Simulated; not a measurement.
# 23Na NMR of paramagnetic NaCrSi2O6

Wanted: contact shifts and dipolar anisotropies of 23Na, 29Si and 17O in paramagnetic NaCrSi2O6 at 320 K.

Method: DFT, r2SCAN, plane-wave PAW, default files (PAW set soft_2), collinear spin, scalar-relativistic.

**1. The starting structure**

The structure is monoclinic, space group C2/c (No. 15). The conventional cell has a = 9.550 Å, b = 8.712 Å, c = 5.272 Å, α = 90.00°, β = 107.44°, γ = 90.00°. Nearest to Cr lie 6 O at 1.94 to 2.04 Å. Nearest to Si lie 4 O at 1.59 to 1.65 Å. Nearest to Na lie 8 O at 2.37 to 2.77 Å. Nearest to O lie 1 Si at 1.64 Å and 2 Cr at 2.01 to 2.04 Å and 1 Na at 2.37 Å. Nearest to O lie 1 Si at 1.59 Å and 1 Cr at 1.94 Å and 1 Na at 2.38 Å. O has 2 Si at 1.64 to 1.65 Å and 2 Na at 2.42 to 2.77 Å nearest. Farther neighbours and most contacts between anions are not listed.

The cell is an entry of the Crystallography Open Database; it need not be the form that is stable at ambient conditions. The atoms were relaxed beforehand at this level of theory at fixed cell, with all moments parallel.

**2. All moments parallel**

The hyperfine field is read from the state with all Cr moments parallel, which stands for the saturated paramagnet.

Contents of input.yaml:

```yaml
crystal:
  lattice:
    - [4.775, -4.356, 0.0]
    - [4.775, 4.356, 0.0]
    - [-1.5800548018, 0.0, 5.0296531514]
  atoms:
    - { symbol: Cr, position: [0.9077614946, 0.0922385054, 0.25], spin: 3.0 }
    - { symbol: Cr, position: [0.0922385054, 0.9077614946, 0.75], spin: 3.0 }
    - { symbol: Si, position: [0.3845672708, 0.2011448184, 0.234902777] }
    - { symbol: Si, position: [0.7988551816, 0.6154327292, 0.265097223] }
    - { symbol: Si, position: [0.6154327292, 0.7988551816, 0.765097223] }
    - { symbol: Si, position: [0.2011448184, 0.3845672708, 0.734902777] }
    - { symbol: Na, position: [0.3004160869, 0.6995839131, 0.25] }
    - { symbol: Na, position: [0.6995839131, 0.3004160869, 0.75] }
    - { symbol: O, position: [0.1934334507, 0.0338360954, 0.1372101851] }
    - { symbol: O, position: [0.9661639046, 0.8065665493, 0.3627898149] }
    - { symbol: O, position: [0.8065665493, 0.9661639046, 0.8627898149] }
    - { symbol: O, position: [0.0338360954, 0.1934334507, 0.6372101851] }
    - { symbol: O, position: [0.6198151062, 0.1016948624, 0.3057856121] }
    - { symbol: O, position: [0.8983051376, 0.3801848938, 0.1942143879] }
    - { symbol: O, position: [0.3801848938, 0.8983051376, 0.6942143879] }
    - { symbol: O, position: [0.1016948624, 0.6198151062, 0.8057856121] }
    - { symbol: O, position: [0.3642384883, 0.3431349051, 0.0085604106] }
    - { symbol: O, position: [0.6568650949, 0.6357615117, 0.4914395894] }
    - { symbol: O, position: [0.6357615117, 0.6568650949, 0.9914395894] }
    - { symbol: O, position: [0.3431349051, 0.3642384883, 0.5085604106] }
magnetization:
  spin_polarized: true
kpoints:
  mp_grid: { grid: [4, 4, 4] }
scf:
  lower_state_search: "off"
  occupations: { method: fermi_dirac, width: 0.02 }
hamiltonian:
  xc: r2scan
output:
  efg:
    contact_densities: true
    quadrupole_moments_barn: { Cr: -0.15, Na: 0.104, O: -0.02558 }
  forces: false
  write_density: true
  write_potential: true
  elf: true
  volumetric_format: npy
```

On the command line:

```sh
dft run input.yaml --threads 4 --pin off --max-ram 16384MiB --backend cpu --events-out ev --progress --plain --runs-dir out
```

Numbers of over 12 decimals in the logs are rounded to 6 here.

What it wrote:

```text
[a pick of lines, long numbers rounded; other set-up, energy and force rows are left out]
Functional definition: r2SCAN
Crystal: 20 atoms, lattice volume = 209.233 Å³
Basis set: ecut = 500 eV, 5347 PW (Γ), exchange–correlation on 192×192×160 points (64 copies of the dense FFT grid, shifted against one another)
Symmetry: 4 space group operations
Magnetic group: BNS 15.85 (UNI 92), of the structure as read, at distance tolerance 5.9e-5 Å
k-points: 24 of 64
Functional: x = r2scan, c = r2scan; τ floored in thin density (d = 2e-4 eV/Å³)
SCF iter   1: F=-19137.300140 eV  HF=-19148.422297 eV  |F-HF|=1.11e1  |Δ(HF+E_count)|=         —  Δρ=6.20e-2 (↑6.20e-2 ↓5.16e-2)  dr2=2.22e1  dr2_τ=6.76e-1  dr2_m=1.22e0  M=6.000 μB ∫|m|=6.561 μB  β_m=0.30  ethr=3.10e-3  ⟨swp⟩=6.0  Hψ=17644  notcnv=0  defer=80
preconditioner: auto → Resta (q_TF=auto, 2.533 Å⁻¹)  ε∞=3.7  [insulator: Δε(μ)=1.223 eV  Ē_g=15.886 eV  σ=0.020 eV  W_gap=1.00  n_scr=58 (ndim 8)  ℏωp=25.9 eV  f_vac=0.000  D(μ)=0.00/eV (n_scr^D=0)  ε∞_Penn≈3.7]
SCF iter   2: F=-19143.264247 eV  HF=-19146.144556 eV  |F-HF|=2.88e0  |Δ(HF+E_count)|=    2.28e0  Δρ=3.96e-2 (↑3.96e-2 ↓3.26e-2)  dr2=8.75e0  dr2_τ=1.05e-1  dr2_m=5.73e-1  M=6.000 μB ∫|m|=6.479 μB  β_m=1.20  ethr=3.10e-3  ⟨swp⟩=2.0  Hψ=8648  notcnv=0  defer=760
SCF iter   3: F=-19145.073800 eV  HF=-19145.832306 eV  |F-HF|=7.59e-1  |Δ(HF+E_count)|=   3.12e-1  Δρ=2.28e-2 (↑2.26e-2 ↓2.28e-2)  dr2=4.11e0  dr2_τ=4.35e-2  dr2_m=2.67e-2  M=6.000 μB ∫|m|=6.383 μB  β_m=1.20  ethr=3.10e-3  ⟨swp⟩=2.0  Hψ=7312  notcnv=0  defer=760  κ⁻¹=1.0e0(r=1)
SCF iter   4: F=-19146.041951 eV  HF=-19146.084684 eV  |F-HF|=4.27e-2  |Δ(HF+E_count)|=   2.52e-1  Δρ=1.28e-2 (↑1.28e-2 ↓1.27e-2)  dr2=9.99e-1  dr2_τ=1.44e-2  dr2_m=2.63e-2  M=6.000 μB ∫|m|=6.274 μB  β_m=1.20  ethr=3.07e-3  ⟨swp⟩=3.0  Hψ=8538  notcnv=0  defer=758  κ⁻¹=2.8e-1(r=2)
SCF iter   5: F=-19146.183810 eV  HF=-19146.214704 eV  |F-HF|=3.09e-2  |Δ(HF+E_count)|=   1.30e-1  Δρ=6.75e-3 (↑6.75e-3 ↓6.55e-3)  dr2=2.35e-1  dr2_τ=4.02e-3  dr2_m=1.96e-4  M=6.000 μB ∫|m|=6.253 μB  β_m=1.20  ethr=7.46e-4  ⟨swp⟩=2.0  Hψ=6836  notcnv=0  defer=758  κ⁻¹=2.3e-2(r=3)
SCF iter   6: F=-19146.215722 eV  HF=-19146.216578 eV  |F-HF|=8.56e-4  |Δ(HF+E_count)|=   1.87e-3  Δρ=1.93e-3 (↑1.93e-3 ↓1.78e-3)  dr2=2.46e-2  dr2_τ=4.14e-4  dr2_m=4.00e-4  M=6.000 μB ∫|m|=6.249 μB  β_m=1.20  ethr=1.76e-4  ⟨swp⟩=2.3  Hψ=6100  notcnv=0  defer=758  κ⁻¹=3.2e-3(r=4)
SCF iter   7: F=-19146.218879 eV  HF=-19146.216529 eV  |F-HF|=2.35e-3  |Δ(HF+E_count)|=   4.88e-5  Δρ=1.17e-3 (↑1.17e-3 ↓1.17e-3)  dr2=7.25e-3  dr2_τ=1.87e-4  dr2_m=1.58e-5  M=6.000 μB ∫|m|=6.237 μB  β_m=1.20  ethr=1.84e-5  ⟨swp⟩=2.8  Hψ=7124  notcnv=0  defer=758  κ⁻¹=1.0e-3(r=5)
SCF iter   8: F=-19146.219760 eV  HF=-19146.218945 eV  |F-HF|=8.15e-4  |Δ(HF+E_count)|=   2.42e-3  Δρ=5.86e-4 (↑5.65e-4 ↓5.86e-4)  dr2=1.76e-3  dr2_τ=4.65e-5  dr2_m=1.56e-5  M=6.000 μB ∫|m|=6.238 μB  β_m=1.20  ethr=5.41e-6  ⟨swp⟩=2.9  Hψ=7213  notcnv=0  defer=758  κ⁻¹=1.6e-4(r=6)
SCF iter   9: F=-19146.219964 eV  HF=-19146.219997 eV  |F-HF|=3.32e-5  |Δ(HF+E_count)|=   1.05e-3  Δρ=1.86e-4 (↑1.83e-4 ↓1.86e-4)  dr2=2.40e-4  dr2_τ=5.84e-6  dr2_m=2.26e-6  M=6.000 μB ∫|m|=6.241 μB  β_m=1.20  ethr=1.31e-6  ⟨swp⟩=3.0  Hψ=7307  notcnv=0  defer=758  κ⁻¹=3.5e-5(r=7)
SCF iter  10: F=-19146.219998 eV  HF=-19146.220015 eV  |F-HF|=1.65e-5  |Δ(HF+E_count)|=   1.79e-5  Δρ=8.82e-5 (↑8.26e-5 ↓8.82e-5)  dr2=4.49e-5  dr2_τ=1.48e-6  dr2_m=8.31e-7  M=6.000 μB ∫|m|=6.242 μB  β_m=1.20  ethr=1.79e-7  ⟨swp⟩=3.0  Hψ=7566  notcnv=0  defer=758  κ⁻¹=8.6e-6(r=8)
SCF iter  11: F=-19146.220169 eV  HF=-19146.220163 eV  |F-HF|=6.15e-6  |Δ(HF+E_count)|=   1.48e-4  Δρ=3.84e-5 (↑3.77e-5 ↓3.84e-5)  dr2=5.24e-6  dr2_τ=2.31e-7  dr2_m=2.00e-8  M=6.000 μB ∫|m|=6.242 μB  β_m=1.20  ethr=3.35e-8  ⟨swp⟩=2.2  Hψ=6909  notcnv=0  defer=758  κ⁻¹=2.2e-6(r=8)
SCF iter  12: F=-19146.220171 eV  HF=-19146.220168 eV  |F-HF|=3.34e-6  |Δ(HF+E_count)|=   5.07e-6  Δρ=2.11e-5 (↑2.11e-5 ↓2.09e-5)  dr2=1.70e-6  dr2_τ=6.67e-8  dr2_m=7.04e-9  M=6.000 μB ∫|m|=6.242 μB  β_m=1.20  ethr=3.91e-9  ⟨swp⟩=2.0  Hψ=6544  notcnv=0  defer=758  κ⁻¹=1.5e-6(r=8)
SCF iter  13: F=-19146.220172 eV  HF=-19146.220171 eV  |F-HF|=7.46e-7  |Δ(HF+E_count)|=   3.08e-6  Δρ=1.07e-5 (↑1.06e-5 ↓1.07e-5)  dr2=6.47e-7  dr2_τ=1.72e-8  dr2_m=3.58e-9  M=6.000 μB ∫|m|=6.242 μB  β_m=1.20  ethr=1.27e-9  ⟨swp⟩=2.1  Hψ=6413  notcnv=0  defer=758  κ⁻¹=8.2e-7(r=8)
SCF iter  14: F=-19146.220172 eV  HF=-19146.220172 eV  |F-HF|=4.65e-8  |Δ(HF+E_count)|=   9.06e-7  Δρ=3.80e-6 (↑3.68e-6 ↓3.80e-6)  dr2=1.12e-7  dr2_τ=1.56e-9  dr2_m=1.25e-9  M=6.000 μB ∫|m|=6.242 μB  β_m=1.20  ethr=4.83e-10  ⟨swp⟩=2.0  Hψ=6777  notcnv=0  defer=758  κ⁻¹=3.1e-6(r=8)
SCF iter  15: F=-19146.220172 eV  HF=-19146.220172 eV  |F-HF|=7.35e-10  |Δ(HF+E_count)|=   1.72e-8  Δρ=1.72e-6 (↑1.72e-6 ↓1.58e-6)  dr2=1.96e-8  dr2_τ=3.93e-10  dr2_m=3.45e-10  M=6.000 μB ∫|m|=6.241 μB  ethr=7.46e-11  ⟨swp⟩=11.0  Hψ=17274  notcnv=0
SCF 1 converged in 15 iterations: F = -19146.220172 eV  dr2 = 1.96e-8
SCF converged after 15 iterations
Magnetization: 6.0000 μB (70.0000 up, 64.0000 down)
Absolute magnetization: 6.2506 μB (∫|ρ↑−ρ↓|, with the PAW one-centre terms)
[...]
atom   2  Cr V_zz =    +1.035242   η = 0.0346   by run symmetry: allowed   C_q = -3.7548 MHz
            electrostatic potential = -2855.693816 V   contact ρ = 76240.403935 e/Å³   contact ρ_s (e/Å³): all electrons -2.249839, valence +3.736528
  atom   3  Si V_zz =    -3.157822   η = 0.1676   by run symmetry: allowed
            electrostatic potential = -1357.608911 V   contact ρ = 12780.700077 e/Å³   contact ρ_s (e/Å³): all electrons +0.165772, valence +0.162299
  atom   4  Si V_zz =    -3.157822   η = 0.1676   by run symmetry: allowed
            electrostatic potential = -1357.608911 V   contact ρ = 12780.700077 e/Å³   contact ρ_s (e/Å³): all electrons +0.165772, valence +0.162299
  atom   5  Si V_zz =    -3.157822   η = 0.1676   by run symmetry: allowed
            electrostatic potential = -1357.608911 V   contact ρ = 12780.700077 e/Å³   contact ρ_s (e/Å³): all electrons +0.165772, valence +0.162299
  atom   6  Si V_zz =    -3.157822   η = 0.1676   by run symmetry: allowed
            electrostatic potential = -1357.608911 V   contact ρ = 12780.700077 e/Å³   contact ρ_s (e/Å³): all electrons +0.165772, valence +0.162299
  atom   7  Na V_zz =    +1.324425   η = 0.1544   by run symmetry: allowed   C_q = +3.3305 MHz
            electrostatic potential = -981.866737 V   contact ρ = 5892.702266 e/Å³   contact ρ_s (e/Å³): all electrons +0.034514, valence +0.032018
  atom   8  Na V_zz =    +1.324425   η = 0.1544   by run symmetry: allowed   C_q = +3.3305 MHz
            electrostatic potential = -981.866737 V   contact ρ = 5892.702266 e/Å³   contact ρ_s (e/Å³): all electrons +0.034514, valence +0.032018
  atom   9  O  V_zz =    -6.000579   η = 0.7414   by run symmetry: allowed   C_q = +3.7115 MHz
            electrostatic potential = -622.376158 V   contact ρ = 2149.988503 e/Å³   contact ρ_s (e/Å³): all electrons -0.025894, valence -0.012214
  atom  10  O  V_zz =    -6.000579   η = 0.7414   by run symmetry: allowed   C_q = +3.7115 MHz
            electrostatic potential = -622.376158 V   contact ρ = 2149.988503 e/Å³   contact ρ_s (e/Å³): all electrons -0.025894, valence -0.012214
  atom  11  O  V_zz =    -6.000579   η = 0.7414   by run symmetry: allowed   C_q = +3.7115 MHz
            electrostatic potential = -622.376158 V   contact ρ = 2149.988503 e/Å³   contact ρ_s (e/Å³): all electrons -0.025894, valence -0.012214
  atom  12  O  V_zz =    -6.000579   η = 0.7414   by run symmetry: allowed   C_q = +3.7115 MHz
            electrostatic potential = -622.376158 V   contact ρ = 2149.988503 e/Å³   contact ρ_s (e/Å³): all electrons -0.025894, valence -0.012214
  atom  13  O  V_zz =    +7.363431   η = 0.1254   by run symmetry: allowed   C_q = -4.5544 MHz
            electrostatic potential = -623.173027 V   contact ρ = 2150.044206 e/Å³   contact ρ_s (e/Å³): all electrons -0.002990, valence +0.050243
  atom  14  O  V_zz =    +7.363431   η = 0.1254   by run symmetry: allowed   C_q = -4.5544 MHz
            electrostatic potential = -623.173027 V   contact ρ = 2150.044206 e/Å³   contact ρ_s (e/Å³): all electrons -0.002990, valence +0.050243
  atom  15  O  V_zz =    +7.363431   η = 0.1254   by run symmetry: allowed   C_q = -4.5544 MHz
            electrostatic potential = -623.173027 V   contact ρ = 2150.044206 e/Å³   contact ρ_s (e/Å³): all electrons -0.002990, valence +0.050243
  atom  16  O  V_zz =    +7.363431   η = 0.1254   by run symmetry: allowed   C_q = -4.5544 MHz
            electrostatic potential = -623.173027 V   contact ρ = 2150.044206 e/Å³   contact ρ_s (e/Å³): all electrons -0.002990, valence +0.050243
  atom  17  O  V_zz =    +8.685387   η = 0.1733   by run symmetry: allowed   C_q = -5.3721 MHz
            electrostatic potential = -622.241178 V   contact ρ = 2148.818351 e/Å³   contact ρ_s (e/Å³): all electrons +0.044762, valence +0.045697
  atom  18  O  V_zz =    +8.685387   η = 0.1733   by run symmetry: allowed   C_q = -5.3721 MHz
            electrostatic potential = -622.241178 V   contact ρ = 2148.818351 e/Å³   contact ρ_s (e/Å³): all electrons +0.044762, valence +0.045697
  atom  19  O  V_zz =    +8.685387   η = 0.1733   by run symmetry: allowed   C_q = -5.3721 MHz
            electrostatic potential = -622.241178 V   contact ρ = 2148.818351 e/Å³   contact ρ_s (e/Å³): all electrons +0.044762, valence +0.045697
  atom  20  O  V_zz =    +8.685387   η = 0.1733   by run symmetry: allowed   C_q = -5.3721 MHz
            electrostatic potential = -622.241178 V   contact ρ = 2148.818351 e/Å³   contact ρ_s (e/Å³): all electrons +0.044762, valence +0.045697
--- Band table (eV; the first three rows and the last of 48) ---
  k-point 0 ↑: bands = ["-68.0888", "-68.0830", "-44.8185", "-44.8184", "-38.3377", "-38.2867", "-38.2732", "-38.2696", "-38.2685", "-38.2525", "-15.3209", "-15.3171", "-15.3000", "-15.2909", "-15.2874", "-15.2726", "-14.7028", "-14.2964", "-13.1118", "-13.0417", "-12.8645", "-12.8034", "-12.7521", "-12.3757", "-11.9707", "-11.8715", "-11.7874", "-11.7270", "-2.6966", "-2.6376", "-0.7820", "0.1673", "0.3894", "0.5272 [...]
  k-point 1 ↑: bands = ["-68.0879", "-68.0839", "-44.8185", "-44.8184", "-38.3320", "-38.2970", "-38.2776", "-38.2712", "-38.2585", "-38.2520", "-15.3214", "-15.3104", "-15.3005", "-15.2978", "-15.2903", "-15.2744", "-14.5184", "-14.1840", "-13.4859", "-13.3927", "-12.8045", "-12.6584", "-12.5851", "-12.3936", "-11.9015", "-11.8869", "-11.7867", "-11.7710", "-2.3449", "-2.2306", "-0.8142", "-0.3466", "0.0724", "0.419 [...]
  k-point 2 ↑: bands = ["-68.0859", "-68.0859", "-44.8184", "-44.8184", "-38.3167", "-38.3167", "-38.2748", "-38.2748", "-38.2527", "-38.2527", "-15.3127", "-15.3127", "-15.3031", "-15.3031", "-15.2826", "-15.2826", "-14.0561", "-14.0561", "-13.8572", "-13.8572", "-12.6812", "-12.6812", "-12.4558", "-12.4558", "-11.8610", "-11.8610", "-11.8065", "-11.8065", "-1.5110", "-1.5110", "-1.2839", "-1.2839", "0.2573", "0.257 [...]
  k-point 23 ↓: bands = ["-64.4631", "-64.4631", "-44.8183", "-44.8183", "-34.6452", "-34.6452", "-34.6027", "-34.6027", "-34.5699", "-34.5699", "-15.3236", "-15.3236", "-15.3126", "-15.3126", "-15.2774", "-15.2774", "-13.9378", "-13.9378", "-13.8562", "-13.8562", "-12.6552", "-12.6552", "-12.4598", "-12.4598", "-11.9194", "-11.9194", "-11.7135", "-11.7135", "-1.3855", "-1.3855", "-1.1600", "-1.1600", "0.6046", "0.60 [...]
[key lines of the parts left out:]
Free energy (F): -19146.220172 eV
Fermi energy:    8.659427 eV
```

The job ended after 48 s (4 threads of Intel Xeon Platinum 8175M at 2.50GHz (Skylake/Cascade Lake), shared host; peak memory 1.8 GiB; 3.1 min of CPU time).

The cell holds 6.00 μB on 2 Cr, so S = 1.50. The contact field is B = (2μ₀/3) μB ρ_s, 7.769 T for 1 e/Å³, and A_iso = γB/(2πS) sums over all ions. The valence part leaves out the polarisation of the shells that the files keep in the core (H has none; for Li and Na most or all inner electrons count as valence):

| site | atom | atoms in cell | links to Cr | field (T) | valence part (T) | A_iso (MHz) |
| --- | --- | --- | --- | --- | --- | --- |
| Na | 7 | 2 | 3 Cr through links of 94 to 101° (6) | 0.268 | 0.249 | 2.01 |
| Si | 3 | 4 | 3 Cr through links of 121 to 124° (2) and 145° (1) | 1.29 | 1.26 | -7.27 |
| O(1) | 9 | 4 | bonded to 2 Cr at 2.01 to 2.04 Å | -0.201 | -0.0949 | 0.774 |
| O(2) | 13 | 4 | bonded to 1 Cr at 1.94 Å | -0.0232 | 0.390 | 0.0894 |
| O(3) | 17 | 4 | no Cr within 3.2 Å | 0.348 | 0.355 | -1.34 |

Spin density in the ab plane of the conventional cell at fractional z = 0.235, with atoms of Cr and Si and Na within 0.2 Å of it.

Ten even steps from '0' (0.0 e/Å³) to '9' (3.3 e/Å³), each cell a mean:
```
300000000000000000000000002
930000000000000000000000027
930000000000000000000000027
300000000000000000000000002
000000000000000000000000000
000000000000000000000000000
000000000000000000000000000
000000000000000000000000000
000000000000000000000000000
000000000000000000000000000
000000000000000000000000000
000000000000000000000000000
000000000000131000000000000
000000000001496100000000000
000000000001496100000000000
000000000000131000000000000
000000000000000000000000000
000000000000000000000000000
000000000000000000000000000
000000000000000000000000000
000000000000000000000000000
000000000000000000000000000
000000000000000000000000000
000000000000000000000000000
```
Columns run along a (9.6 Å), rows up along b (8.7 Å), edges of the conventional cell, whose origin can differ from the input's. Atoms in or near the plane, at fractional coordinates: Cr at (0.00, 0.91), Cr at (0.50, 0.41), Si at (0.21, 0.59), Si at (0.71, 0.09), Si at (0.29, 0.09), Si at (0.79, 0.59), Na at (0.00, 0.30), Na at (0.50, 0.80).

(Continued in part 2 of 2.)

[Logs are printed without paths, hosts, clocks, repeated set-up lines and the standing remarks that a program may print on its own settings, such as how far it seeks lower states.]

[Hosts, paths, dates, database ids (printed as entryN), source tags and the programs' standing remarks are cut or masked in the printed files.]
